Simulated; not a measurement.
# Y_B in BP (F-43m), charge −1, part 2 of 2

Aim: the structure, spin and electronic states of Y_B in BP (F-43m) with charge −1. The model is a cell of 54 host atoms with 1 B taken out and 1 Y put in.

Plane-wave PAW DFT, r2SCAN; relaxation and single points of a defect supercell at fixed charge in a uniform background.

So far. Step 2 (Relaxing the atoms, r2SCAN): Among the atoms that came to bonding distance: P22–P4 2.43 Å (from 3.21); P22–P34 2.43 Å (from 3.21).

**3. Single point**

Level of this step: plane-wave PAW DFT, r2SCAN; single point of a charged defect supercell on the structure relaxed with r2SCAN; PAW set soft_1.

This run also reports how far each state near the gap is spread, and the spin density at the nuclei.

Contents of qm1_M1.point/input.yaml:

```yaml
crystal:
  checkpoint: "../qm1_M1.relax.run"
  host: checkpoint
total_charge: -1
basis:
  ecutwfc: 500
  xc_grid: 2
hamiltonian:
  xc: r2scan
  pseudopotentials: { kind: paw, paw: { folder: soft_1 } }
kpoints:
  mp_grid: { grid: [2, 2, 2], shift: [0.5, 0.5, 0.5] }
magnetization:
  spin_polarized: true
  initial_magnetization: 1
  spin_locking: { lock_magnetization: hard }
scf:
  occupations: { method: fixed }
  max_iter: 100
output:
  forces: true
  eigenvalues: true
  charged_corrections:
    epsilon: 9.31
    static_epsilon: 9.42
    defect_position: [0.666667, 0.333333, 0.666667]
  eigenstates: { localisation: true }
  populations: true
  efg: {}
  band_densities: [{ bands: [v1, v1] }, { bands: [c1, c1] }]
  write_density: true
  write_potential: true
  volumetric_format: npy
checkpoint:
  read: "../qm1_M1.relax.run"
  write: "../qm1_M1.point.run"
  compress: false
  write_wavefunctions: false
  write_every: 100000
```

Started as:

```sh
> dft run input.yaml --threads 4 --pin off --max-ram 7536MiB --backend cpu --events-out ev --progress --plain --runs-dir out
```

Numbers of over 12 decimals in the logs are rounded to 6 here.

Output:

```text
[...]
crystal.checkpoint: the structure is that of <dir>, a `relax` run, at its step 11: its result, under r2scan at a charge of -1 e; 54 atoms read, 0 with a starting moment; crystal.structure_sha256 for this input is
Y: output.efg is read without spin–orbit coupling, which moves field gradients at and beside such atoms by some per cent and up to a factor of two; PAW files take it under magnetization.noncollinear and magnetization.spin_orbit
[...]
Crystal: 54 atoms, lattice volume = 630.129 Å³
Basis set: ecut = 500 eV, 16049 PW (Γ), exchange–correlation on 144×144×144 points (8 copies of the dense FFT grid, shifted against one another)
Bands: 167, of which v1, the nominal top of the filled ones, is band 113 counted from 1 (112 counted from 0)
Symmetry: 1 space group operations
[...]
k-points: 4 of 8 (time reversal used)
[...]
Stability of the state it starts from, as read at its close in the collinear treatment: not read, because the mixer in use, unlike msr1, does not test its closes by its own steps (another_mixer); its run was given moments
Starting moments: Σ|m| = 1 μB on 54 of 54 sites; this step starts from the density that it was given
[...]
SCF iter   1: F=—  HF=-28436.818581 eV  |F-HF|=—  |Δ(HF+E_count)|=         —  Δρ=1.11e-6 (↑1.09e-6 ↓1.11e-6)  dr2=2.32e-8  dr2_τ=2.43e-10  dr2_m=1.74e-11  M=1.000 μB ∫|m|=1.034 μB  β_m=1.20  ethr=3.27e-11  ⟨swp⟩=3.0  Hψ=3154  notcnv=0
[...]
SCF iter   2: F=-28436.818581 eV  HF=-28436.818581 eV  |F-HF|=4.87e-9  |Δ(HF+E_count)|=   3.80e-9  Δρ=8.34e-7 (↑8.29e-7 ↓8.34e-7)  dr2=1.28e-8  dr2_τ=1.39e-10  dr2_m=2.60e-12  M=1.000 μB ∫|m|=1.034 μB  ethr=1.03e-11  ⟨swp⟩=8.0  Hψ=6088  notcnv=0
SCF 1 converged in 2 iterations: F = -28436.818581 eV  dr2 = 1.28e-8
[...]
this state was not tested for a lower state beside it, because the mixer in use, unlike msr1, does not test its closes by its own steps (another_mixer; see scf.mixing.algorithm and scf.lower_state_search)
SCF converged after 2 iterations
Magnetization: 1.0000 μB (113.0000 up, 112.0000 down)
Absolute magnetization: 1.0359 μB (∫|ρ↑−ρ↓|, with the PAW one-centre terms)
[...]
Per-site moments (μB) at R_I (Å): [(0.00252627, 0.808594), (0.00263045, 0.798676), (0.00574504, 0.806542), [... 51 left out ...]
Free energy (F): -28436.818581 eV
[...]
Internal energy: -28436.818581 eV  (E = F + TS)
E sigma→0 (E₀):  -28436.818581 eV
Fermi energy:    11.220599 (↑ 11.275855, ↓ 10.144099) eV
[...]
--- Forces (eV/Å), atoms counted from 1 ---
  atom   1  B      0.00011984     0.00016132    -0.00010422
  atom   2  P      0.00045105    -0.00098779     0.00058686
  [... 6 atoms left out ...]
  atom   9  B      0.00014194     0.00055439     0.00118119
  [... 12 atoms left out ...]
  atom  22  P      0.00178163     0.00125139     0.00206219
  [... 1 atom left out ...]
  atom  24  P      0.00285430     0.00175815    -0.00104837
  atom  25  B      0.00018014    -0.00013022    -0.00107541
  [... 2 atoms left out ...]
  atom  28  P     -0.00394521     0.00123790    -0.00136706
  [... 8 atoms left out ...]
  atom  37  B     -0.00049331    -0.00039779    -0.00068787
  [... 2 atoms left out ...]
  atom  40  P      0.00104968    -0.00338160    -0.00170035
  [... 2 atoms left out ...]
  atom  43  B     -0.00057247    -0.00088904     0.00007475
  [... 3 atoms left out ...]
  atom  47  Y      0.00006521    -0.00013224     0.00274711
  [... 3 atoms left out ...]
  atom  51  B      0.00133708    -0.00066406     0.00116624
  [... 3 atoms left out ...]
  max |Σ_I F_I| component: 4.80e-3 eV/Å
--- PAW observables at the nuclei: V_zz in 10²¹ V/m², potentials from the cell's mean, atoms counted from 1 ---
  [... 16 lines on atoms farther from the defect left out ...]
  atom   9  B  V_zz =    -0.268927   η = 0.9975   by run symmetry: allowed
            electrostatic potential = -326.150190 V   contact ρ = 485.021357 e/Å³   contact ρ_s (e/Å³): all electrons +0.032469, valence +0.032049
  [... 24 lines on atoms farther from the defect left out ...]
  atom  22  P  V_zz =   -11.630197   η = 0.1158   by run symmetry: allowed
[...]
atom  24  P  V_zz =    -7.161003   η = 0.0190   by run symmetry: allowed
[...]
atom  25  B  V_zz =    +0.183991   η = 0.9977   by run symmetry: allowed
[...]
atom  28  P  V_zz =    -9.957112   η = 0.3219   by run symmetry: allowed
[...]
atom  37  B  V_zz =    +0.184122   η = 0.9977   by run symmetry: allowed
[...]
atom  40  P  V_zz =    -9.958429   η = 0.3219   by run symmetry: allowed
[...]
atom  43  B  V_zz =    -0.251914   η = 0.6253   by run symmetry: allowed
[...]
atom  47  Y  V_zz =   -14.164625   η = 0.2481   by run symmetry: allowed
[...]
atom  51  B  V_zz =    -0.268758   η = 0.9987   by run symmetry: allowed
[...]
--- Charged-cell corrections in eV (Makov–Payne, q = -1.000 e, ε = 9.310 of the electrons, 9.420 with the ions) ---
[...]
E_corr1          = +0.260537  (monopole, q²α_M/2εL)
  F Makov-Payne    = n/a  (the rows are of the electrons' constant alone; dft place-levels tells what screens the charge)
[...]
--- Band table (eV; the first three rows and the last of 8) ---
[...]
[... further k-points left out ...]
--- Löwdin populations: 54 sites ---
  site symbol       q [e]    m [muB]
     0      B      3.6504     0.0080
     1      P      4.2756     0.0072
  [... 6 atoms left out ...]
     8      B      3.6536     0.0107
  [... 12 atoms left out ...]
    21      P      4.5366     0.0415
  [... 1 atom left out ...]
    23      P      4.6247     0.0124
    24      B      3.6604     0.0088
  [... 2 atoms left out ...]
    27      P      4.5918     0.0035
  [... 8 atoms left out ...]
    36      B      3.6604     0.0088
  [... 2 atoms left out ...]
    39      P      4.5918     0.0035
  [... 2 atoms left out ...]
    42      B      3.6723     0.0083
  [... 3 atoms left out ...]
    46      Y     10.5910     0.1995
  [... 3 atoms left out ...]
    50      B      3.6536     0.0107
  [... 3 atoms left out ...]
  spilling = 0.009160 (of n_electrons = 225.000000)
--- Band densities, each state counted as filled ---
  window                                       electrons  max residual (eV)  cut levels
  bands: [v1, v1]                    1.000000 + 1.000000             1.6e-5           0
  bands: [c1, c1]                    1.000000 + 1.000000             1.6e-5           0
```

Elapsed: 70 s, on 4 threads of Arm Neoverse V1, shared host; peak memory 3.1 GiB.

From eigenstates.tsv, first k-point; energies on the run's zero. The participation number counts the atoms that a state is spread over, of 54; bands count from 0.

```
spin  band  energy (eV)  occupation  participation  largest share on  share
down   106        8.391        1.00           46.9               P22   0.04
down   107        8.818        1.00           37.3               P24   0.08
down   108        8.975        1.00           43.8               P28   0.05
down   109        9.429        1.00           21.9               P22   0.15
down   110        9.807        1.00           25.1               Y47   0.09
down   111        9.941        1.00           17.8               P28   0.13
down   112       11.165        0.00           23.8               Y47   0.14
down   113       11.377        0.00           41.9               Y47   0.08
down   114       11.454        0.00           51.6               B45   0.03
down   115       11.703        0.00           46.3               P26   0.03
down   116       11.756        0.00           44.5               P48   0.03
  up   107        8.792        1.00           36.8               P24   0.08
  up   108        8.957        1.00           43.6               P28   0.05
  up   109        9.385        1.00           22.2               P22   0.16
  up   110        9.766        1.00           25.4               Y47   0.09
  up   111        9.917        1.00           18.1               P28   0.13
  up   112       10.981        1.00           20.3               Y47   0.16
  up   113       11.321        0.00           38.2               Y47   0.09
  up   114       11.412        0.00           51.3               B45   0.03
  up   115       11.661        0.00           46.9               P26   0.03
  up   116       11.709        0.00           45.3               P48   0.04
  up   117       11.762        0.00           46.6               Y47   0.04
```

Löwdin populations of the atoms near the centre, and their excess over far atoms of the same element, which can also hold differences between inequivalent host sites (the log counts sites from 0):

```
atom  distance from the centre (Å)  electrons  excess
 Y47                          0.79     10.591       -
 P24                          1.98      4.625   0.340
 P28                          2.27      4.592   0.307
 P40                          2.28      4.592   0.307
 P22                          3.00      4.537   0.252
 B43                          3.17      3.672   0.022
 B51                          3.20      3.654   0.004
  B9                          3.21      3.654   0.004
```

The largest moments in the atoms' spheres: Y47 0.07, P22 0.02, B45 0.02, B41 0.01, B29 0.01, B17 0.01 μB.

Isotropic hyperfine couplings from the contact spin densities (Fermi contact term with core polarisation, no dipolar part), the largest:

```
atom  isotope  distance from the centre (Å)  contact spin density (e/Å³)  A (MHz)
 P22      31P                          3.00                        0.906    243.0
  P4      31P                          4.93                        0.221     59.4
 P34      31P                          4.93                        0.221     59.4
 P14      31P                          5.88                        0.217     58.3
 P48      31P                          5.87                        0.196     52.7
 P46      31P                          3.80                        0.195     52.2
 P10      31P                          3.73                        0.185     49.7
 P52      31P                          3.73                        0.185     49.7
 P36      31P                          3.75                        0.175     46.8
  P6      31P                          3.75                        0.174     46.8
```

Spin density in the ac plane at fractional y = 0.333, through the centre, with atoms of B and Y within 0.45 Å of it.

Values in units of 1e-2 e/Å³, 13 rows by 16 columns, each cell a mean:
```
0.0 0.0 0.0 0.0 0.0 0.0 0.1 0.0 0.1 0.1 0.2 0.2 0.1 0.0 0.0 0.0
0.0 0.1 0.3 0.3 0.0 0.0 0.1 0.1 0.2 0.4 0.2 0.1 0.1 0.1 0.0 0.0
0.1 0.2 0.3 0.4 0.0 0.2 0.3 0.2 0.2 0.5 0.8 0.3 0.1 0.1 0.1 0.1
0.3 0.3 0.2 0.5 0.6 0.7 1.0 0.5 0.5 0.4 0.5 0.8 0.4 0.1 0.2 0.4
0.3 0.2 0.2 0.1 0.4 0.6 1.1 0.3 0.3 0.9 0.5 1.4 1.1 0.6 0.1 0.4
0.2 0.1 0.2 0.1 0.1 0.2 0.4 0.1 0.6 1.8 1.8 0.7 0.7 0.7 0.4 0.1
0.1 0.1 0.1 0.1 0.1 0.1 0.3 0.4 0.4 0.7 0.8 0.3 0.5 0.2 0.2 0.1
0.3 0.1 0.0 0.0 0.0 0.2 0.2 0.3 0.3 0.2 0.4 0.4 0.4 0.3 0.1 0.2
0.2 0.2 0.1 0.0 0.1 0.1 0.2 0.1 0.1 0.2 0.6 0.7 0.3 0.1 0.0 0.1
0.1 0.0 0.1 0.1 0.1 0.1 0.0 0.0 0.0 0.0 0.6 1.4 0.7 0.2 0.1 0.1
0.0 0.0 0.1 0.1 0.0 0.0 0.0 0.1 0.3 0.1 0.3 0.7 0.7 0.4 0.2 0.0
0.4 0.1 0.0 0.0 0.0 0.1 0.1 0.1 0.1 0.2 0.1 0.2 0.2 0.1 0.1 0.3
0.8 0.4 0.0 0.0 0.0 0.2 0.2 0.1 0.1 0.1 0.1 0.2 0.1 0.0 0.0 0.2
```
Columns run along a (9.6 Å), rows up along c (9.6 Å). Atoms in or near the plane, at fractional coordinates: B at (0.00, 0.00), B at (0.00, 0.34), B at (0.00, 0.67), B at (0.33, 0.00), B at (0.33, 0.33), B at (0.33, 0.67), B at (0.67, 0.00), B at (0.67, 0.32), Y at (0.67, 0.59).

Electrostatic potential energy in the ac plane at fractional y = 0.333, through the centre, with atoms of B and Y within 0.45 Å of it. With pseudopotentials it is smooth inside the atoms' cores, unlike the true potential.

Values in eV, 13 rows by 16 columns, each cell a mean:
```
-21  -4   0  -7  -2 -17 -12   3  -6  -1 -14 -21   2  -5  -5  -5
  8   9   4 -16 -11   6   9   8  -9 -14   4   8   9  -2 -19  -3
  9  12  11   6   1   7  12  12   9   4   8  12  12  11   4   2
-15   7  11   8 -14 -17   5  11   7   1   3  10  12  12   7 -19
-28  -7   3   0  -6 -27 -12   9   3 -24 -30 -16   7   9   5 -10
  3   6   0 -21  -9   3   4   7   6 -14 -32 -33 -10   5  -8  -6
  7  11  10   0  -3   7  10   6   5   5  -8 -19  -7   7   4  -2
 -1  11  12   9  -5  -3   9  10   8   3   0   5   7   9   6  -9
-30  -2   7   6 -13 -31 -10   8   7  -4 -30 -17   6   6   5 -22
 -8   0  -1 -15  -3  -6  -4   3 -10  -5  -8 -16   2  -7 -13   0
  9  11   7  -9  -9   7  11   9  -6 -14   3   9  10   3 -11  -2
  7  12  12   8   1   4  11  12  10   3   3  10  12  11   6   0
-23   4  10   8 -15 -27  -3  10  10  -4 -27 -10   9  10   5 -25
```
Columns run along a (9.6 Å; values clipped at the 3rd and 97th percentile), rows up along c (9.6 Å). Atoms in or near the plane, at fractional coordinates: B at (0.00, 0.00), B at (0.00, 0.34), B at (0.00, 0.67), B at (0.33, 0.00), B at (0.33, 0.33), B at (0.33, 0.67), B at (0.67, 0.00), B at (0.67, 0.32), Y at (0.67, 0.59).

Valence density in the ac plane at fractional y = 0.333, through the centre, with atoms of B and Y within 0.45 Å of it. It is the smooth field of the valence electrons, not physical close to the nuclei.

Ten steps, logarithmic in the rise over the least value, from '0' (0.1 e/Å³) to '9' (3.3 e/Å³), each cell a mean:
```
666655666666655666666655666
666666666666666666666666666
544566665544566666544566665
432345665432345665432345665
431124666421134555421124666
542123566541013454320013566
654334566653112455321123466
566545566565324688743334566
666666666666434799985445566
666666666666544799998556666
554566665555554589998656666
543345665434455557998545665
532124666432345555666434566
542113566532234565443223566
654323566653234566554333566
565544566565444566665444566
666655666666655666566655666
666666666666666666666666666
544566665544566666555566665
432345665432355665433345665
421124666421135665421134566
531013566531024566531013566
654223566654223566653223566
565444566565444566565444566
```
Columns run along a (9.6 Å), rows up along c (9.6 Å). Atoms in or near the plane, at fractional coordinates: B at (0.00, 0.00), B at (0.00, 0.34), B at (0.00, 0.67), B at (0.33, 0.00), B at (0.33, 0.33), B at (0.33, 0.67), B at (0.67, 0.00), B at (0.67, 0.32), Y at (0.67, 0.59).

From the caveats of place-levels on the r2SCAN run of this state at a 2×2×2 shifted mesh, each cut to its opening words:

- charge −1 (1 μB): it parts from the run at its places by a charge that spreads by about 2.1 Å along one vector (1.4 Å or more is wide), by its potential at epsilon 9.31, taken [...]
- charge −1 (1 μB): a band-filling correction moves a carrier to the host's band edge, which changes its energy by -0.300 eV
- charge −1 (1 μB): its alignment with the host at atomic sites is doubtful: the mean over the far sites moves by +0.0578 eV from their farther parts to their nearer, more than [...]
- charge −1 (1 μB): flagged: stability check not made

**4. Summary of results**

```
charge                                                                 : −1
total moment                                                           : 1.00 μB, locked in the input
energy gained in the first finished relaxation of this state as set up : 13.91 eV, from the randomly displaced start
largest displacement from the ideal sites                              : 1.04 Å
neighbours of Y47                                                      : P 2.40, P 2.46, P 2.46, B 2.56, P 2.65, B 2.91, B 2.91, B 2.92, B 2.92 Å
move of Y47 off its site                                               : 0.79 Å
states at the filling edge                                             : highest filled above lowest empty
```

In words: At charge −1 the cell relaxes by 13.91 eV from its start (a figure that depends in part on that start) in its first finished relaxation; after the last one (r2SCAN) atoms stand up to 1.04 Å from the ideal sites. place-levels (r2SCAN) holds charge −1 at 1 μB, and puts (0/−1) at 1.49 eV (with band filling) above the valence top, with a gap of 1.41 eV. The energy fell by 13.912 eV from the randomly displaced start; against the sites as typed, P22 ends farthest off, by 1.04 Å, once the mean shift is taken out. Y47 ends 0.79 Å from where it was put, so the defect's name tells the start alone. Against a neutral run at the same places, place-levels reads the difference in charge as wide (2.11 Å where it is widest against the cell, wide from 1.36 Å); the carrier so read can be that of either run. Under r2SCAN at a 2×2×2 shifted mesh, the highest filled level lies above the lowest empty one, over k-points or spin channels, which fixed occupations don't describe. Under r2SCAN at a 2×2×2 shifted mesh, the place-levels run that reads this state adds a band-filling term of -0.30 eV, which it does where it finds carriers beyond a band edge of the host. Under r2SCAN the spin or a carrier reads as spread out; as far as it is, those hyperfine couplings shrink as the cell grows and aren't those of a centre alone. Keep in mind: r2SCAN makes the gap too small and tends to spread out bound carriers.

[Logs are printed without paths, hosts, clocks, repeated set-up lines and the standing remarks that a program may print on its own settings, such as how far it seeks lower states.]

[Hosts, paths, dates, database ids (printed as entryN), source tags and the programs' standing remarks are cut or masked in the printed files.]

[A defect's name tells the site on which it was built; relaxed atoms can leave that site.]

[For some hosts the program warned that the k-mesh of the response run may be too coarse for force constants and the static dielectric constant; such warnings are not shown here.]
